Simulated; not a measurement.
Rows from a G0W0 calculation on Ga2Se3 (Cc) (G0W0 on LDA, plane waves, PAW; PAW set soft_1; 2×2×2 mesh, 476 empty bands, screening to 90 eV, PAW set soft_1 files), in eV. Spin-orbit coupling is left out.

| row | Σx | Σc | Vxc | Z |
| --- | --- | --- | --- | --- |
| A | -18.21 | 2.02 | -15.91 | 0.73 |
| B | -18.58 | 1.96 | -16.36 | 0.73 |
| C | -8.36 | -4.16 | -13.04 | 0.75 |
| D | -10.37 | -3.82 | -14.86 | 0.75 |
| E | -9.67 | -3.92 | -14.22 | 0.75 |
| F | -18.10 | 2.08 | -15.73 | 0.72 |

Question: Which rows are filled states and which are empty ones, and how can one tell?

Filled: A, B and F. Empty: C, D and E. The sign of Σc tells: for a filled state bare exchange, which holds its interaction with itself, lies below Vxc (Σx − Vxc is -2.2 eV or lower here) and screening gives part back as a positive Σc. For an empty state Σx lies above Vxc (+4.5 eV or more) and the Coulomb hole leaves Σc negative.

The run (G0W0, LDA, Ga2Se3, 10 atoms, k-mesh 2×2×2, cutoff 420 eV, 476 empty bands, screening cutoff 90 eV, contour deformation) took 22 s on 1 × NVIDIA H100 80GB HBM3 (shared by up to 6 runs) with 3 threads of AMD EPYC 7R13 (Zen 3), shared host.

[Runs of the session that timed out or met a known fault of the program may be left out.]

[Cells called generated may have been cut or substituted from an entry of the Crystallography Open Database or the Materials Project.]

[Hosts, paths, dates, database ids (printed as entryN), source tags and the programs' standing remarks are cut or masked in the printed files.]
